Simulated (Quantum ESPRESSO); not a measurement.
# Bands by layer and vacuum level of monolayer T-SnSe2, strain +1 %

Aim: the bands that angle-resolved photoemission would see on monolayer T-SnSe2, strain +1 %, and the vacuum level. Spin–orbit coupling is left out of the bands unless a step names it.

Method: DFT, PBEsol, plane waves, ultrasoft GBRV pseudopotentials, scalar-relativistic, in Quantum ESPRESSO 7.5.

## 1. The starting structure

It takes space group P-3m1 (No. 164, trigonal). Conventional cell: a = 3.811 Å, b = 3.811 Å, c = 6.136 Å, α = 90.00°, β = 90.00°, γ = 120.00°. Sn has 6 Se at 2.68 Å nearest. Nearest to Se lie 3 Sn at 2.68 Å. Farther neighbours and most contacts between anions are not listed.

Coordinates:

```xyz
3
Lattice="3.8110 0.0000 0.0000 -1.9055 3.3004 0.0000 0.0000 0.0000 6.1360" Properties=species:S:1:pos:R:3 pbc="T T T"
Sn    0.0000    0.0000    0.0000
Se    1.9055    1.1001    4.6081
Se    0.0000    2.2003    1.5279
```

## 2. Projected DOS and spectra

projwfc.x splits the states by atom and shell, which the spectra need, since each shell has its own cross section.

projwfc.in

```
&projwfc
  prefix = 'pes'
  outdir = './tmp'
  filpdos = 'pes'
  ngauss = 0
  degauss = 0.00735
  DeltaE = 0.05
  Emin = -23.11
  Emax = 18.89
/
```

Command:

```bash
OMP_NUM_THREADS=1 mpirun -n 4 projwfc.x -nk 4 -in projwfc.in > projwfc.out
```

What it wrote:

```text
Program PROJWFC v.7.5 starts

     This program is part of the open-source Quantum ESPRESSO suite
     for quantum simulation of materials; please cite
         "P. Giannozzi et al., J. Phys.:Condens. Matter 21 395502 (2009);
         "P. Giannozzi et al., J. Phys.:Condens. Matter 29 465901 (2017);
         "P. Giannozzi et al., J. Chem. Phys. 152 154105 (2020);
          URL
     in publications or presentations arising from this work. More details at

     Parallel version (MPI & OpenMP), running on       4 processor cores
     Number of MPI processes:                 4
     Threads/MPI process:                     1

     MPI processes distributed on     1 nodes
     K-points division:     npool     =       4
     170371 MiB available memory on the printing compute node when the environment starts

     ./tmp/pes.save/

     IMPORTANT: XC functional enforced from input :
     Exchange-correlation= PBESOL
                           (   1   4  10   8   0   0   0)
     Any further DFT definition will be discarded
     Please, verify this is what you really want

     G-vector sticks info
     --------------------
     sticks:   dense  smooth     PW     G-vecs:    dense   smooth      PW
     Sum         721     583    163                24869    17837    2923

     Using Slab Decomposition

     Gaussian broadening (read from input): ngauss,degauss=   0    0.007350

     Calling projwave ....
     Subspace diagonalization in iterative solution of the eigenvalue problem:
     a serial algorithm will be used

  Problem Sizes
  natomwfc =           17
  nbnd     =           25
  nkstot   =          100
  npwx     =         2255
  nkb      =           54

     Atomic states used for projection
     (read from pseudopotential files):

     state #   1: atom   1 (Sn ), wfc  1 (l=2 m= 1)
     state #   2: atom   1 (Sn ), wfc  1 (l=2 m= 2)
     state #   3: atom   1 (Sn ), wfc  1 (l=2 m= 3)
     state #   4: atom   1 (Sn ), wfc  1 (l=2 m= 4)
     state #   5: atom   1 (Sn ), wfc  1 (l=2 m= 5)
     state #   6: atom   1 (Sn ), wfc  2 (l=0 m= 1)
     state #   7: atom   1 (Sn ), wfc  3 (l=1 m= 1)
     state #   8: atom   1 (Sn ), wfc  3 (l=1 m= 2)
     state #   9: atom   1 (Sn ), wfc  3 (l=1 m= 3)
     state #  10: atom   2 (Se ), wfc  1 (l=0 m= 1)
     state #  11: atom   2 (Se ), wfc  2 (l=1 m= 1)
     state #  12: atom   2 (Se ), wfc  2 (l=1 m= 2)
     state #  13: atom   2 (Se ), wfc  2 (l=1 m= 3)
     state #  14: atom   3 (Se ), wfc  1 (l=0 m= 1)
     state #  15: atom   3 (Se ), wfc  2 (l=1 m= 1)
     state #  16: atom   3 (Se ), wfc  2 (l=1 m= 2)
     state #  17: atom   3 (Se ), wfc  2 (l=1 m= 3)

 k =   0.0000000000  0.0000000000  0.0000000000
==== e(   1) =   -14.66605 eV ====
     psi = 0.363*[#   4]+0.363*[#   5]+0.134*[#   2]+0.134*[#   3]+0.001*[#  12]
          +0.001*[#  13]+0.001*[#  16]+0.001*[#  17]
    |psi|^2 = 1.000
==== e(   2) =   -14.66605 eV ====
     psi = 0.363*[#   4]+0.363*[#   5]+0.134*[#   2]+0.134*[#   3]+0.001*[#  12]
          +0.001*[#  13]+0.001*[#  16]+0.001*[#  17]
    |psi|^2 = 1.000
==== e(   3) =   -14.62551 eV ====
     psi = 0.998*[#   1]
    |psi|^2 = 1.000
==== e(   4) =   -14.61031 eV ====
     psi = 0.365*[#   2]+0.365*[#   3]+0.135*[#   4]+0.135*[#   5]
    |psi|^2 = 1.000
==== e(   5) =   -14.61031 eV ====
     psi = 0.365*[#   2]+0.365*[#   3]+0.135*[#   4]+0.135*[#   5]
    |psi|^2 = 1.000
==== e(   6) =    -7.51183 eV ====
     psi = 0.349*[#  10]+0.349*[#  14]+0.280*[#   6]+0.010*[#  11]+0.010*[#  15]

    |psi|^2 = 0.998
==== e(   7) =    -5.71993 eV ====
     psi = 0.398*[#  10]+0.398*[#  14]+0.201*[#   7]+0.001*[#  11]+0.001*[#  15]

    |psi|^2 = 0.999
==== e(   8) =     0.40831 eV ====
     psi = 0.266*[#  11]+0.266*[#  15]+0.261*[#   6]+0.101*[#  10]+0.101*[#  14]
          +0.001*[#   1]
    |psi|^2 = 0.996
==== e(   9) =     5.82152 eV ====
     psi = 0.193*[#  12]+0.193*[#  13]+0.193*[#  16]+0.193*[#  17]+0.110*[#   8]
          +0.110*[#   9]
    |psi|^2 = 0.993
==== e(  10) =     5.82152 eV ====
     psi = 0.193*[#  12]+0.193*[#  13]+0.193*[#  16]+0.193*[#  17]+0.110*[#   8]
          +0.110*[#   9]
    |psi|^2 = 0.993
==== e(  11) =     6.13225 eV ====
     psi = 0.245*[#  12]+0.245*[#  13]+0.245*[#  16]+0.245*[#  17]+0.001*[#   4]
          +0.001*[#   5]
    |psi|^2 = 0.983
==== e(  12) =     6.13225 eV ====
     psi = 0.245*[#  12]+0.245*[#  13]+0.245*[#  16]+0.245*[#  17]+0.001*[#   4]
          +0.001*[#   5]
    |psi|^2 = 0.983
==== e(  13) =     6.52520 eV ====
     psi = 0.447*[#  11]+0.447*[#  15]+0.064*[#   7]+0.017*[#  10]+0.017*[#  14]

    |psi|^2 = 0.994
==== e(  14) =     7.51434 eV ====
     psi = 0.444*[#   6]+0.207*[#  11]+0.207*[#  15]+0.048*[#  10]+0.048*[#  14]

    |psi|^2 = 0.954
==== e(  15) =     9.36443 eV ====
     psi = 0.667*[#   7]+0.077*[#  10]+0.077*[#  14]+0.038*[#  11]+0.038*[#  15]

    |psi|^2 = 0.896
==== e(  16) =    11.10616 eV ====
     psi = 0.366*[#   8]+0.366*[#   9]+0.053*[#  12]+0.053*[#  13]+0.053*[#  16]
          +0.053*[#  17]
    |psi|^2 = 0.945
[...]
psi = 0.366*[#   8]+0.366*[#   9]+0.053*[#  12]+0.053*[#  13]+0.053*[#  16]
          +0.053*[#  17]
[...]
psi = 0.001*[#  12]+0.001*[#  13]+0.001*[#  16]+0.001*[#  17]
[...]
psi = 0.001*[#  12]+0.001*[#  13]+0.001*[#  16]+0.001*[#  17]
[...]
psi = 0.012*[#   6]+0.010*[#  11]+0.010*[#  15]
[...]
psi = 0.050*[#   7]+0.008*[#  11]+0.008*[#  15]+0.006*[#  10]+0.006*[#  14]

[...]
psi = 0.002*[#  12]+0.002*[#  13]+0.002*[#  16]+0.002*[#  17]
[...]
psi = 0.002*[#  12]+0.002*[#  13]+0.002*[#  16]+0.002*[#  17]
[...]
psi = 0.013*[#   8]+0.013*[#   9]+0.002*[#  12]+0.002*[#  13]+0.002*[#  16]
          +0.002*[#  17]
[...]
k =   0.0000000000  0.0000000000  0.1035147762
[...]
+0.001*[#  13]+0.001*[#  16]+0.001*[#  17]
[...]
+0.001*[#  13]+0.001*[#  16]+0.001*[#  17]
[...]
psi = 0.998*[#   1]
[...]
psi = 0.365*[#   2]+0.365*[#   3]+0.135*[#   4]+0.135*[#   5]
[...]
psi = 0.365*[#   2]+0.365*[#   3]+0.135*[#   4]+0.135*[#   5]
[...]
+0.002*[#   7]
[...]
+0.002*[#   6]
[...]
+0.001*[#   1]
[...]
+0.104*[#   9]
[...]
+0.104*[#   9]
[...]
+0.024*[#  14]
[...]
+0.003*[#   9]+0.001*[#   4]+0.001*[#   5]
[...]
k =   0.0000000000  0.1924500897  0.1035147762
[...]
+0.011*[#  12]+0.011*[#  13]+0.011*[#  16]+0.011*[#  17]
[...]
psi = 0.003*[#  11]+0.003*[#  15]
[...]
+0.003*[#  16]+0.003*[#  17]+0.001*[#   8]+0.001*[#   9]
[...]
psi = 0.016*[#   7]+0.001*[#  10]+0.001*[#  14]
[...]
k =   0.0000000000  0.1924500897  0.2070295524
[...]
+0.018*[#  12]+0.018*[#  13]+0.018*[#  16]+0.018*[#  17]
[...]
+0.002*[#  17]+0.001*[#  10]+0.001*[#  14]
[...]
+0.002*[#  12]+0.002*[#  13]+0.002*[#  16]+0.002*[#  17]
[...]
psi = 0.013*[#   7]+0.001*[#  10]+0.001*[#  14]
[...]
k =   0.0000000000  0.1924500897 -0.3105443286
[...]
+0.001*[#  12]+0.001*[#  13]+0.001*[#  16]+0.001*[#  17]
[...]
+0.022*[#  12]+0.022*[#  13]+0.022*[#  16]+0.022*[#  17]
[...]
psi = 0.002*[#   7]+0.002*[#  11]+0.002*[#  15]
[...]
psi = 0.008*[#   7]+0.001*[#  10]+0.001*[#  14]
[...]
k =   0.0000000000  0.2886751346  0.0000000000
[...]
+0.029*[#  12]+0.029*[#  13]+0.029*[#  16]+0.029*[#  17]
[...]
psi = 0.003*[#   8]+0.003*[#   9]
[...]
psi = 0.003*[#   8]+0.003*[#   9]
[...]
psi = 0.005*[#   7]
[...]
k =   0.0000000000  0.2886751346  0.1035147762
[...]
psi = 0.002*[#   8]+0.002*[#   9]
[...]
psi = 0.001*[#   8]+0.001*[#   9]
[...]
k =   0.0000000000  0.2886751346  0.2070295524
[...]
k =   0.0000000000  0.2886751346 -0.3105443286
[...]
k =   0.0000000000  0.3849001794  0.0000000000
[...]
psi = 0.006*[#   7]+0.001*[#  11]+0.001*[#  15]
[...]
psi = 0.013*[#   8]+0.013*[#   9]
[...]
k =   0.0000000000  0.3849001794  0.1035147762
[...]
psi = 0.013*[#   8]+0.013*[#   9]
[...]
psi = 0.004*[#   8]+0.004*[#   9]
[...]
k =   0.0000000000  0.3849001794  0.2070295524
[...]
psi = 0.006*[#   8]+0.006*[#   9]
[...]
k =   0.0000000000  0.3849001794 -0.3105443286
[...]
psi = 0.005*[#   7]+0.002*[#   6]
[...]
psi = 0.002*[#   8]+0.002*[#   9]
[...]
k =   0.0000000000  0.4811252243  0.0000000000
[...]
+0.004*[#  17]+0.001*[#  11]+0.001*[#  15]
[...]
psi = 0.022*[#   7]
[...]
+0.001*[#  10]+0.001*[#  14]+0.001*[#   6]
[...]
+0.003*[#  16]+0.003*[#  17]+0.002*[#  10]+0.002*[#  14]
[...]
k =   0.0000000000  0.4811252243  0.1035147762
[...]
+0.005*[#  10]+0.005*[#  14]+0.002*[#  11]+0.002*[#  15]
[...]
+0.002*[#   3]+0.002*[#   8]+0.002*[#   9]
[...]
psi = 0.340*[#   6]+0.094*[#  11]+0.094*[#  15]+0.092*[#  12]+0.
[... cut ...]
[...]
psi = 0.286*[#   4]+0.286*[#   5]+0.213*[#   2]+0.213*[#   3]
[...]
psi = 0.002*[#  11]+0.002*[#  15]
[...]
k =   0.0000000000  0.3849001794 -0.1035147762
[...]
+0.004*[#  10]+0.004*[#  14]+0.001*[#  11]+0.001*[#  15]
[...]
psi = 0.360*[#   2]+0.360*[#   3]+0.138*[#   4]+0.138*[#   5]
[...]
psi = 0.362*[#   4]+0.362*[#   5]+0.138*[#   2]+0.138*[#   3]
[...]
+0.026*[#  17]+0.002*[#  10]+0.002*[#  14]
[...]
+0.001*[#  13]+0.001*[#  16]+0.001*[#  17]
[...]
psi = 0.007*[#   8]+0.007*[#   9]
[...]
+0.004*[#  16]+0.004*[#  17]+0.001*[#  10]+0.001*[#  14]
[...]
k =   0.0000000000  0.3849001794 -0.2070295524
[...]
+0.004*[#  10]+0.004*[#  14]+0.001*[#  11]+0.001*[#  15]
[...]
psi = 0.360*[#   2]+0.360*[#   3]+0.138*[#   4]+0.138*[#   5]
[...]
psi = 0.362*[#   4]+0.362*[#   5]+0.138*[#   2]+0.138*[#   3]
[...]
+0.001*[#  11]+0.001*[#  15]
[...]
+0.002*[#   8]+0.002*[#   9]+0.002*[#  10]+0.002*[#  14]
[...]
psi = 0.007*[#   8]+0.007*[#   9]
[...]
k =   0.0000000000  0.4811252243 -0.1035147762
[...]
+0.005*[#  10]+0.005*[#  14]+0.002*[#  11]+0.002*[#  15]
[...]
psi = 0.401*[#   2]+0.401*[#   3]+0.097*[#   4]+0.097*[#   5]
[...]
psi = 0.402*[#   4]+0.402*[#   5]+0.098*[#   2]+0.098*[#   3]
[...]
+0.004*[#  11]+0.004*[#  15]
[...]
+0.004*[#   9]
[...]
+0.025*[#  14]+0.002*[#   6]
[...]
+0.066*[#  16]+0.066*[#  17]+0.027*[#   8]+0.027*[#   9]+0.017*[#  10]
          +0.017*[#  14]+0.004*[#   6]
[...]
+0.163*[#   9]
[...]
+0.043*[#  17]+0.014*[#   6]+0.004*[#   8]+0.004*[#   9]+0.002*[#  10]
          +0.002*[#  14]
[...]
+0.002*[#   3]
[...]
+0.070*[#  11]+0.070*[#  15]+0.030*[#   8]+0.030*[#   9]+0.010*[#   7]
          +0.010*[#  10]+0.010*[#  14]
[...]
+0.043*[#  10]+0.043*[#  14]+0.011*[#   6]+0.008*[#  12]+0.008*[#  13]
          +0.008*[#  16]+0.008*[#  17]
[...]
+0.010*[#  11]+0.010*[#  15]+0.010*[#   8]+0.010*[#   9]+0.003*[#   6]
          +0.002*[#  10]+0.002*[#  14]
[...]
+0.079*[#  17]
[...]
+0.036*[#  12]+0.036*[#  13]+0.036*[#  16]+0.036*[#  17]+0.029*[#   6]
          +0.010*[#  10]+0.010*[#  14]
[...]
psi = 0.041*[#   7]+0.007*[#   8]+0.007*[#   9]+0.005*[#  12]+0.005*[#  13]
          +0.005*[#  16]+0.005*[#  17]+0.002*[#   6]+0.001*[#  11]+0.001*[#  15]

[...]
psi = 0.022*[#   7]+0.007*[#   6]+0.003*[#  12]+0.003*[#  13]+0.003*[#  16]
          +0.003*[#  17]+0.002*[#   8]+0.002*[#   9]
    |psi|^2 = 0.047
==== e(  21) =    18.28606 eV ====
     psi = 0.048*[#   7]+0.004*[#  12]+0.004*[#  13]+0.004*[#  16]+0.004*[#  17]
          +0.002*[#   6]+0.002*[#  11]+0.002*[#  15]
    |psi|^2 = 0.070
==== e(  22) =    18.61428 eV ====
     psi = 0.018*[#   8]+0.018*[#   9]+0.002*[#  12]+0.002*[#  13]+0.002*[#  16]
          +0.002*[#  17]
    |psi|^2 = 0.044
==== e(  23) =    19.13693 eV ====
     psi = 0.030*[#   8]+0.030*[#   9]+0.009*[#  11]+0.009*[#  15]+0.005*[#  10]
          +0.005*[#  14]+0.002*[#  12]+0.002*[#  13]+0.002*[#  16]+0.002*[#  17]
          +0.001*[#   7]
    |psi|^2 = 0.100
==== e(  24) =    19.78684 eV ====
     psi = 0.008*[#   8]+0.008*[#   9]+0.001*[#  12]+0.001*[#  13]+0.001*[#  16]
          +0.001*[#  17]
    |psi|^2 = 0.022
==== e(  25) =    19.92974 eV ====
     psi = 0.009*[#   7]+0.002*[#  11]+0.002*[#  15]+0.001*[#  12]+0.001*[#  13]
          +0.001*[#  16]+0.001*[#  17]+0.001*[#   6]
    |psi|^2 = 0.022

 k =   0.0000000000  0.4811252243 -0.2070295524
==== e(   1) =   -14.72397 eV ====
     psi = 0.252*[#   2]+0.252*[#   3]+0.232*[#   4]+0.232*[#   5]+0.017*[#   1]
          +0.005*[#  10]+0.005*[#  14]+0.002*[#  11]+0.002*[#  15]
    |psi|^2 = 1.000
==== e(   2) =   -14.64573 eV ====
     psi = 0.401*[#   2]+0.401*[#   3]+0.097*[#   4]+0.097*[#   5]
    |psi|^2 = 1.000
==== e(   3) =   -14.63268 eV ====
     psi = 0
```

The job ended after 1.3 s (4 MPI ranks of Arm Neoverse V2, shared host).

This step gave:

| Property | Result |
| --- | --- |
| zero of energy | valence-band maximum |
| gap from the DOS mesh | 0.636 eV |
| share of occupied states in no projected shell | 0.0039 of the occupied states in the window |

The DOS has structure finer than the step of the table below, so its rows give means over 1 eV, whole bins alone (the curve runs from -21.6 to 11.0 eV). Peaks (eV: height): total -21.2: 44.0, -11.9: 5.78; Se 4p -4.3: 1.14, -2.8: 1.91, -1.3: 2.59, -0.5: 4.33; Se 4s -11.9: 5.17; Sn 5p -4.5: 0.597, -2.8: 0.692, 4.4: 1.29, 5.3: 1.79; Sn 5s -7.3: 1.12, -6.9: 0.578, 1.6: 0.568, 2.1: 0.597.

Table of DOS by E, zero at the valence-band maximum; means over each step; values in states/eV/cell:

| E (eV) | total | Se 4p | Se 4s | Sn 5p | Sn 5s | Sn 4d |
| --- | --- | --- | --- | --- | --- | --- |
| -21 | 9.99 | 0.0188 | 0.0162 | 0.00156 | 2.0e-4 | 9.95 |
| -20 | 0 | 0 | 0 | 0 | 0 | 0 |
| -19 | 0 | 0 | 0 | 0 | 0 | 0 |
| -18 | 0 | 0 | 0 | 0 | 0 | 0 |
| -17 | 0 | 0 | 0 | 0 | 0 | 0 |
| -16 | 0 | 0 | 0 | 0 | 0 | 0 |
| -15 | 0 | 0 | 0 | 0 | 0 | 0 |
| -14 | 0.376 | 0.0197 | 0.250 | 0.0197 | 0.0853 | 1.4e-4 |
| -13 | 1.01 | 0.0431 | 0.714 | 0.139 | 0.110 | 0.00110 |
| -12 | 2.61 | 0.0267 | 2.24 | 0.290 | 0.0406 | 0.0159 |
| -11 | 8.6e-4 | 6.0e-6 | 7.8e-4 | 6.0e-5 | 8.3e-6 | 0 |
| -10 | 0 | 0 | 0 | 0 | 0 | 0 |
| -9 | 0 | 0 | 0 | 0 | 0 | 0 |
| -8 | 0.140 | 0.0519 | 0.00459 | 8.8e-5 | 0.0822 | 7.5e-5 |
| -7 | 1.16 | 0.425 | 0.115 | 0.00532 | 0.607 | 8.3e-4 |
| -6 | 0.661 | 0.250 | 0.150 | 0.00179 | 0.255 | 3.2e-4 |
| -5 | 0.529 | 0.319 | 0.0311 | 0.163 | 0.0135 | 2.7e-4 |
| -4 | 1.52 | 0.980 | 0.0575 | 0.463 | 0.00620 | 0.00179 |
| -3 | 2.08 | 1.44 | 0.0582 | 0.545 | 0.0178 | 0.00185 |
| -2 | 1.74 | 1.35 | 0.0415 | 0.320 | 0.0136 | 0.00232 |
| -1 | 2.87 | 2.63 | 0.0293 | 0.161 | 0.0196 | 0.00788 |
| 0 | 1.30 | 1.26 | 0.00503 | 0.0123 | 0.00217 | 0.00386 |
| 1 | 0.621 | 0.343 | 0.00640 | 0.0191 | 0.208 | 4.0e-4 |
| 2 | 1.37 | 0.779 | 0.0107 | 0.0510 | 0.457 | 4.9e-4 |
| 3 | 0.118 | 0.0185 | 0.0155 | 0.0700 | 0.00398 | 0 |
| 4 | 1.31 | 0.289 | 0.0958 | 0.727 | 0.0140 | 9.6e-5 |
| 5 | 2.51 | 0.646 | 0.0724 | 1.28 | 0.00772 | 1.7e-4 |
| 6 | 2.60 | 0.604 | 0.0353 | 0.928 | 0.0122 | 1.6e-4 |
| 7 | 1.55 | 0.225 | 0.0124 | 0.288 | 0.00682 | 9.3e-5 |
| 8 | 1.24 | 0.0214 | 0.00223 | 0.0262 | 0.00379 | 8.9e-5 |
| 9 | 1.96 | 0.0322 | 0.00425 | 0.0553 | 0.00522 | 1.4e-4 |
| 10 | 2.14 | 0.0335 | 0.00345 | 0.0621 | 0.00510 | 1.2e-4 |

Maxima picked by a test of local sharpness, so broad peaks and shoulders can be missing; peaks within 0.45 eV of a curve's cut are left out. Valence peaks, by row:

| photon energy (eV) | binding energy (eV) | height (% of the maximum within 13 eV) | main shell | its share (%) |
| --- | --- | --- | --- | --- |
| 21.2 | 7.347 | 16.6 | Se 4p | 99.57 |
| 21.2 | 6.147 | 10.03 | Se 4p | 98.94 |
| 21.2 | 4.297 | 35.39 | Se 4p | 86.33 |
| 21.2 | 2.797 | 55.73 | Se 4p | 89.75 |
| 21.2 | 0.5472 | 100 | Se 4p | 99.13 |
| 60 | 11.9 | 100 | Se 4s | 80.02 |
| 60 | 7.297 | 19.39 | Sn 5s | 60.53 |
| 60 | 6.297 | 12.36 | Sn 5s | 41.03 |
| 60 | 4.297 | 10.22 | Se 4p | 48.1 |
| 60 | 2.797 | 14.25 | Se 4p | 56.52 |
| 60 | 0.5472 | 24.27 | Se 4p | 65.74 |
| 1254 | 11.9 | 100 | Se 4s | 92.81 |
| 1254 | 7.297 | 28.7 | Sn 5s | 49.17 |
| 1254 | 6.147 | 17.83 | Se 4p | 35.65 |
| 1254 | 4.297 | 26.94 | Se 4p | 72.63 |
| 1254 | 2.797 | 40.78 | Se 4p | 78.54 |
| 1254 | 0.5472 | 66.52 | Se 4p | 95.42 |
| 1487 | 11.9 | 100 | Se 4s | 93.19 |
| 1487 | 7.297 | 28.18 | Sn 5s | 50.78 |
| 1487 | 6.197 | 17.5 | Se 4p | 33.57 |
| 1487 | 4.297 | 25.61 | Se 4p | 71.32 |
| 1487 | 2.797 | 38.63 | Se 4p | 77.41 |
| 1487 | 0.5472 | 62.18 | Se 4p | 95.32 |
| 9252 | 11.9 | 100 | Se 4s | 96.6 |
| 9252 | 7.297 | 25.61 | Sn 5s | 75.16 |
| 9252 | 6.347 | 15.34 | Sn 5s | 55.48 |
| 9252 | 4.297 | 9.765 | Se 4p | 46.77 |
| 9252 | 2.797 | 13.75 | Se 4p | 54.39 |
| 9252 | 0.5972 | 16.62 | Se 4p | 88.13 |

The spectra weight each projected shell by its atomic cross section (Dirac–Hartree–Slater) and angular factor, for linear light with the analyser at 0° from the polarisation. Broadening, on top of any smearing of the DOS itself: a Gaussian of 0.2 eV and a Lorentzian of 0.2 eV plus 0 times the binding energy (full widths). Curves are cut 10 eV under the photon energy, above any shell that the free atom's threshold puts out of reach, or at the lower edge of the window: 10.8 eV at 21.2 eV, 21.6 eV at 60 eV, 21.6 eV at 1253.6 eV, 21.6 eV at 1486.7 eV and 21.6 eV at 9251.7 eV. Dipole terms alone, which is rough above 3 keV; no background, satellites or final-state effects.

Share of each shell in the spectrum's area (%), by photon energy:

```csv
shell,21.2 eV,60 eV,1253.6 eV,1486.7 eV,9251.7 eV
Sn 4d,0.0,97.1,72.7,70.6,26.5
Sn 5s,0.0,0.3,1.9,2.1,11.0
Sn 5p,5.8,0.1,1.7,1.9,4.4
Se 4s,0.0,1.7,9.8,10.9,44.1
Se 4p,94.2,0.7,13.9,14.4,14.0
```

(Part 1 of 5 ends here.)

[Logs are printed without paths, hosts, clocks, repeated set-up lines and the standing remarks that a program may print on its own settings, such as how far it seeks lower states.]

[Hosts, paths, dates, database ids (printed as entryN), source tags and the programs' standing remarks are cut or masked in the printed files.]

[Maps of the electrostatic potential energy from the unnamed code leave out the sawtooth potential of an applied field or a dipole correction, so their vacuum need not be flat; work functions include it.]
